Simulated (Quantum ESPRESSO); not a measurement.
**Phonon transport in TePb (Fm-3m) with pw.x and phono3py**

Wanted: κ(T) of TePb with its sensitivity to mesh, solver and scattering.

Experimental results on record:
- thermal conductivity 2.4 W/m/K near room temperature (given in “Ultralow thermal conductivity from transverse acoustic phonon suppression in distorted crystalline \alpha-MgAgSb”, 2020, arxiv:2001.07070)
- thermal conductivity 2.4 W/m/K near room temperature (given in “Ultralow thermal conductivity from transverse acoustic phonon suppression in distorted crystalline α-MgAgSb”, 2020, pmc:7029039)

Calculated with Quantum ESPRESSO 7.5; DFT LDA, scalar-relativistic, plane waves, GBRV ultrasoft pseudopotentials.

**Measured values to reproduce.**

“Lattice Properties of PbX (X = S, Se, Te): Experimental Studies and ab initio Calculations Including Spin-Orbit Effects” (2008, arxiv:0808.3152) quotes from earlier work for PbTe, rock salt (bulk crystal, 300 K): infrared mode (TO at Gamma) 32 cm⁻¹ [soft, strongly temperature-dependent mode (18 cm-1 at 5 K); room-temperature value not …].

## 1. The starting structure

Symmetry: Fm-3m, No. 225, cubic system. The conventional cell has a = 6.462 Å, b = 6.462 Å, c = 6.462 Å, α = 90.00°, β = 90.00°, γ = 90.00°. Nearest to Te lie 6 Pb at 3.23 Å. Nearest to Pb lie 6 Te at 3.23 Å. Farther neighbours and most contacts between anions are not listed.

## 2. Probe on a coarse mesh

Before spending time, one coarse run tells the gap and the pressure of the starting cell.

The input, probe.in:

```
 &control
    calculation='scf',
    prefix='x',
    outdir='./tmp',
    pseudo_dir='./pseudo',
    tprnfor=.true.,
    tstress=.true.,
    verbosity='high',
 /
 &system
    ibrav=0,
    nat=2,
    ntyp=2,
    ecutwfc=40.0,
    ecutrho=240.0,
    occupations='smearing',
    smearing='gaussian',
    degauss=0.01,
 /
 &electrons
    conv_thr=1.0d-07,
    mixing_beta=0.7,
    electron_maxstep=100,
 /
ATOMIC_SPECIES
 Te    127.6000  Te.upf
 Pb    207.2000  Pb.upf
CELL_PARAMETERS angstrom
     0.000000000    3.231000000    3.231000000
     3.231000000    0.000000000    3.231000000
     3.231000000    3.231000000    0.000000000
ATOMIC_POSITIONS crystal
 Te     0.500000000   0.500000000   0.500000000
 Pb     0.000000000   0.000000000   0.000000000
K_POINTS automatic
 6 6 6 0 0 0
```

On the command line:

```
$ OMP_NUM_THREADS=1 mpirun -n 16 pw.x -nk 16 -in probe.in > probe.out
```

Output:

```text
Program PWSCF v.7.5

     This program is part of the open-source Quantum ESPRESSO suite
     for quantum simulation of materials; please cite
         "P. Giannozzi et al., J. Phys.:Condens. Matter 21 395502 (2009);
         "P. Giannozzi et al., J. Phys.:Condens. Matter 29 465901 (2017);
         "P. Giannozzi et al., J. Chem. Phys. 152 154105 (2020);
     in publications or presentations arising from this work. More details at

     Message from routine setup:
     using ibrav=0 with symmetry is DISCOURAGED, use correct ibrav instead

     G-vector sticks info
     --------------------
     sticks:   dense  smooth     PW     G-vecs:    dense   smooth      PW
     Sum        1237     823    253                28571    15593    2637

     Using Slab Decomposition

     bravais-lattice index     =            0
     lattice parameter (alat)  =       8.6348  a.u.
     unit-cell volume          =     455.2369 (a.u.)^3
     number of atoms/cell      =            2
     number of atomic types    =            2
     number of electrons       =        20.00
     number of Kohn-Sham states=           14
     kinetic-energy cutoff     =      40.0000  Ry
     charge density cutoff     =     240.0000  Ry
     scf convergence threshold =      1.0E-07
     mixing beta               =       0.7000
     number of iterations used =            8  plain     mixing
     Exchange-correlation= SLA  PZ   NOGX NOGC
                           (   1   1   0   0   0   0   0)

     celldm(1)=   8.634771  celldm(2)=   0.000000  celldm(3)=   0.000000
     celldm(4)=   0.000000  celldm(5)=   0.000000  celldm(6)=   0.000000

     crystal axes: (cart. coord. in units of alat)
               a(1) = (   0.000000   0.707107   0.707107 )
               a(2) = (   0.707107   0.000000   0.707107 )
               a(3) = (   0.707107   0.707107   0.000000 )

     reciprocal axes: (cart. coord. in units 2 pi/alat)
               b(1) = ( -0.707107  0.707107  0.707107 )
               b(2) = (  0.707107 -0.707107  0.707107 )
               b(3) = (  0.707107  0.707107 -0.707107 )

     PseudoPot. # 1 for Te read from file:
     ./pseudo/Te.upf
     Pseudo is Ultrasoft + core correction, Zval =  6.0
     Using radial grid of  891 points,  5 beta functions with:
                l(1) =   0
                l(2) =   0
                l(3) =   1
                l(4) =   1
                l(5) =   2
     Q(r) pseudized with  6 coefficients,  rinner =    1.800   1.800   1.800
                                                       1.800   1.800

     PseudoPot. # 2 for Pb read from file:
     ./pseudo/Pb.upf
     Pseudo is Ultrasoft + core correction, Zval = 14.0
     Using radial grid of  899 points,  6 beta functions with:
                l(1) =   0
                l(2) =   0
                l(3) =   1
                l(4) =   1
                l(5) =   2
                l(6) =   2
     Q(r) pseudized with  6 coefficients,  rinner =    1.000   1.000   1.000
                                                       1.000   1.000

     atomic species   valence    mass     pseudopotential
     Te                6.00   127.60000     Te( 1.00)
     Pb               14.00   207.20000     Pb( 1.00)

     48 Sym. Ops., with inversion, found

                                    s                        frac. trans.

      isym =  1     identity

 cryst.   s( 1) = (     1          0          0      )
                  (     0          1          0      )
                  (     0          0          1      )

 cart.    s( 1) = (  1.0000000 -0.0000000  0.0000000 )
                  ( -0.0000000  1.0000000  0.0000000 )
                  ( -0.0000000  0.0000000  1.0000000 )

      isym =  2     180 deg rotation - cart. axis [0,0,1]

 cryst.   s( 2) = (     0          1         -1      )
                  (     1          0         -1      )
                  (     0          0         -1      )

 cart.    s( 2) = ( -1.0000000  0.0000000  0.0000000 )
                  (  0.0000000 -1.0000000  0.0000000 )
                  (  0.0000000 -0.0000000  1.0000000 )

      isym =  3     180 deg rotation - cart. axis [0,1,0]

 cryst.   s( 3) = (     0         -1          1      )
                  (     0         -1          0      )
                  (     1         -1          0      )

 cart.    s( 3) = ( -1.0000000 -0.0000000 -0.0000000 )
                  (  0.0000000  1.0000000 -0.0000000 )
                  (  0.0000000  0.0000000 -1.0000000 )

      isym =  4     180 deg rotation - cart. axis [1,0,0]

 cryst.   s( 4) = (    -1          0          0      )
                  (    -1          0          1      )
                  (    -1          1          0      )

 cart.    s( 4) = (  1.0000000  0.0000000 -0.0000000 )
                  ( -0.0000000 -1.0000000 -0.0000000 )
                  ( -0.0000000 -0.0000000 -1.0000000 )

      isym =  5     180 deg rotation - cart. axis [1,1,0]

 cryst.   s( 5) = (    -1          0          1      )
[...]
cart.    s( 5) = ( -0.0000000  1.0000000 -0.0000000 )
[...]
isym =  6     180 deg rotation - cart. axis [1,-1,0]

 cryst.   s( 6) = (     0         -1          0      )
[...]
cart.    s( 6) = (  0.0000000 -1.0000000 -0.0000000 )
[...]
isym =  7      90 deg rotation - cart. axis [0,0,-1]

 cryst.   s( 7) = (     0          1          0      )
[...]
cart.    s( 7) = (  0.0000000  1.0000000  0.0000000 )
[...]
isym =  8      90 deg rotation - cart. axis [0,0,1]

 cryst.   s( 8) = (     1          0         -1      )
[...]
cart.    s( 8) = ( -0.0000000 -1.0000000  0.0000000 )
[...]
isym =  9     180 deg rotation - cart. axis [1,0,1]

 cryst.   s( 9) = (    -1          1          0      )
[...]
cart.    s( 9) = (  0.0000000  0.0000000  1.0000000 )
[...]
isym = 10     180 deg rotation - cart. axis [-1,0,1]

 cryst.   s(10) = (     0          0         -1      )
[...]
cart.    s(10) = ( -0.0000000  0.0000000 -1.0000000 )
[...]
isym = 11      90 deg rotation - cart. axis [0,1,0]

 cryst.   s(11) = (     0          0          1      )
[...]
cart.    s(11) = ( -0.0000000 -0.0000000  1.0000000 )
[...]
isym = 12      90 deg rotation - cart. axis [0,-1,0]

 cryst.   s(12) = (     1         -1          0      )
[...]
cart.    s(12) = (  0.0000000 -0.0000000 -1.0000000 )
[...]
5.3571   6.7862   8.7918  11.2887  11.2887  11.7410

     occupation numbers
     1.0000   1.0000   1.0000   1.0000   1.0000   1.0000   1.0000   1.0000
     1.0000   1.0000   0.0000   0.0000   0.0000   0.0000

          k = 0.3536 0.1179-0.1179 (  1955 PWs)   bands (ev):

    -9.5201  -9.4980  -9.4867  -9.4728  -9.4701  -4.1424  -0.2644   5.1937
     5.2581   5.9097   9.2635  10.5077  10.6429  11.9848

     occupation numbers
     1.0000   1.0000   1.0000   1.0000   1.0000   1.0000   1.0000   1.0000
     1.0000   1.0000   0.0000   0.0000   0.0000   0.0000

          k =-0.2357-0.4714 0.4714 (  1942 PWs)   bands (ev):

    -9.5233  -9.5051  -9.4814  -9.4703  -9.4654  -3.4895  -1.2742   4.7869
     5.4802   5.8205   9.2339   9.5096  10.3181  13.4395

     occupation numbers
     1.0000   1.0000   1.0000   1.0000   1.0000   1.0000   1.0000   1.0000
     1.0000   1.0000   0.0000   0.0000   0.0000   0.0000

          k =-0.1179-0.3536 0.3536 (  1943 PWs)   bands (ev):

    -9.5159  -9.5088  -9.4797  -9.4707  -9.4700  -3.6733  -1.0696   4.4510
     6.1067   6.5533   8.4980   8.6889  11.0062  13.9823

     occupation numbers
     1.0000   1.0000   1.0000   1.0000   1.0000   1.0000   1.0000   1.0000
     1.0000   1.0000   0.0000   0.0000   0.0000   0.0000

          k = 0.0000-0.2357 0.2357 (  1943 PWs)   bands (ev):

[...]
occupation numbers
[...]
k = 0.4714 0.0000-0.0000 (  1948 PWs)   bands (ev):

[...]
occupation numbers
[...]
k =-0.1179-0.5893 0.5893 (  1941 PWs)   bands (ev):

[...]
occupation numbers
[...]
k =-0.0000-0.4714 0.4714 (  1935 PWs)   bands (ev):

[...]
occupation numbers
[...]
k =-0.7071 0.0000 0.0000 (  1964 PWs)   bands (ev):

    -9.5619  -9.4953  -9.4868  -9.4582  -9.4582  -3.2872  -0.3031   2.6175
[...]
occupation numbers
     1.0000   1.0000   1.0000   1.0000   1.0000   1.0000   1.0000   1.0000
[...]
k =-0.2357-0.4714 0.7071 (  1938 PWs)   bands (ev):

    -9.5315  -9.4993  -9.4848  -9.4692  -9.4655  -3.6160  -0.7740   4.0988
[...]
occupation numbers
     1.0000   1.0000   1.0000   1.0000   1.0000   1.0000   1.0000   1.0000
     1.0000   1.0000   0.0000   0.0000   0.0000   0.0000

          k =-0.1179-0.3536 0.5893 (  1944 PWs)   bands (ev):

    -9.5351  -9.5018  -9.4776  -9.4751  -9.4617  -3.2382  -1.1468   3.8000
     3.9072   6.7172   8.5181  11.5781  11.8849  13.7362

     occupation numbers
     1.0000   1.0000   1.0000   1.0000   1.0000   1.0000   1.0000   1.0000
     1.0000   1.0000   0.0000   0.0000   0.0000   0.0000

          k =-0.7071 0.2357 0.0000 (  1940 PWs)   bands (ev):

    -9.5487  -9.4951  -9.4864  -9.4678  -9.4582  -3.1732  -0.8179   2.9529
     3.7785   5.8605   9.8521  11.3977  13.0227  13.1330

     occupation numbers
     1.0000   1.0000   1.0000   1.0000   1.0000   1.0000   1.0000   1.0000
     1.0000   1.0000   0.0000   0.0000   0.0000   0.0000

     the Fermi energy is     7.4217 ev

!    total energy              =    -190.62287039 Ry
     estimated scf accuracy    <          4.1E-09 Ry
     smearing contrib. (-TS)   =      -0.00000110 Ry
     internal energy E=F+TS    =    -190.62286929 Ry

     The total energy is F=E-TS. E is the sum of the following terms:
     one-electron contribution =     -46.12753178 Ry
     hartree contribution      =      35.11659168 Ry
     xc contribution           =     -77.51371908 Ry
     ewald contribution        =    -102.09821012 Ry

     convergence has been achieved in   7 iterations

     negative rho (up, down):  1.612E-02 0.000E+00

     Forces acting on atoms (cartesian axes, Ry/au):

     atom    1 type  1   force =     0.00000000    0.00000000   -0.00000000
     atom    2 type  2   force =    -0.00000000   -0.00000000    0.00000000
     The non-local contrib.  to forces
     atom    1 type  1   force =     0.00000000    0.00000000   -0.00000000
     atom    2 type  2   force =     0.00000000    0.00000000    0.00000000
     The ionic contribution  to forces
     atom    1 type  1   force =    -0.00000000    0.00000000   -0.00000000
     atom    2 type  2   force =    -0.00000000   -0.00000000   -0.00000000
     The local contribution  to forces
     atom    1 type  1   force =     0.00000000    0.00000000    0.00000000
     atom    2 type  2   force =     0.00000000    0.00000000    0.00000000
     The core correction contribution to forces
     atom    1 type  1   force =     0.00000000   -0.00000000    0.00000000
     atom    2 type  2   force =     0.00000000    0.00000000    0.00000000
     The Hubbard contrib.    to forces
     atom    1 type  1   force =     0.00000000    0.00000000    0.00000000
     atom    2 type  2   force =     0.00000000    0.00000000    0.00000000
     The SCF correction term to forces
     atom    1 type  1   force =    -0.00000000    0.00000000    0.00000000
     atom    2 type  2   force =    -0.00000000    0.00000000    0.00000000

     Total force =     0.000000     Total SCF correction =     0.000000

     Computing stress (Cartesian axis) and pressure

     negative rho (up, down):  1.612E-02 0.000E+00
          total   stress  (Ry/bohr**3)                   (kbar)     P=      -18.35
  -0.00012475  -0.00000000  -0.00000000          -18.35       -0.00       -0.00
  -0.00000000  -0.00012475  -0.00000000           -0.00      -18.35       -0.00
  -0.00000000  -0.00000000  -0.00012475           -0.00       -0.00      -18.35

     kinetic stress (kbar)   6584.36     -0.00     -0.00
                                0.00   6584.36      0.00
                               -0.00      0.00   6584.36

     local   stress (kbar)   3729.74     -0.00     -0.00
                               -0.00   3729.74      0.00
                               -0.00      0.00   3729.74

     nonloc. stress (kbar)    424.74      0.00      0.00
                                0.00    424.74      0.00
                                0.00     -0.00    424.74

     hartree stress (kbar)   3782.52      0.00      0.00
                                0.00   3782.52     -0.00
                                0.00     -0.00   3782.52

     exc-cor stress (kbar)  15530.02      0.00      0.00
                                0.00  15530.02      0.00
                                0.00      0.00  15530.02

     corecor stress (kbar) -19072.40     -0.00     -0.00
                               -0.00 -19072.40     -0.00
                               -0.00     -0.00 -19072.40

     ewald   stress (kbar) -10997.33      0.00      0.00
                                0.00 -10997.33      0.00
                                0.00      0.00 -10997.33

     hubbard stress (kbar)      0.00      0.00      0.00
                                0.00      0.00      0.00
                                0.00      0.00      0.00

     DFT-D   stress (kbar)      0.00      0.00      0.00
[...]
XDM     stress (kbar)      0.00      0.00      0.00
[...]
dft-nl  stress (kbar)      0.00      0.00      0.00
                                0.00      0.00      0.00
                                0.00      0.00      0.00

     TS-vdW  stress (kbar)      0.00      0.00      0.00
                                0.00      0.00      0.00
                                0.00      0.00      0.00

     MDB     stress (kbar)      0.00      0.00      0.00
                                0.00      0.00      0.00
                                0.00      0.00      0.00

     3D-RISM stress (kbar)      0.00      0.00      0.00
                                0.00      0.00      0.00
                                0.00      0.00      0.00

     Writing all to output data dir ./tmp/x.save/ :
     XML data file, charge density, pseudopotentials, collected wavefunctions

   JOB DONE.
```

The job ended after 1.7 s (16 MPI ranks of Arm Neoverse V2, shared host; 25 s of CPU time).

Numbers from this step:

```
volume per atom   : 33.73 Å³
pressure          : -1.835 GPa
gap on the k-mesh : 0.6235 eV
```

The start is under -1.8 GPa at this level and looks like an insulator or semiconductor on this mesh.

(Continued in part 2 of 5.)

[Logs are printed without paths, hosts, clocks, repeated set-up lines and the standing remarks that a program may print on its own settings, such as how far it seeks lower states.]

[Hosts, paths, dates, database ids (printed as entryN), source tags and the programs' standing remarks are cut or masked in the printed files.]

[A step with changed settings may run another functional than the one named; its input shows which.]

[Of the runs on displaced cells, only some may be shown.]
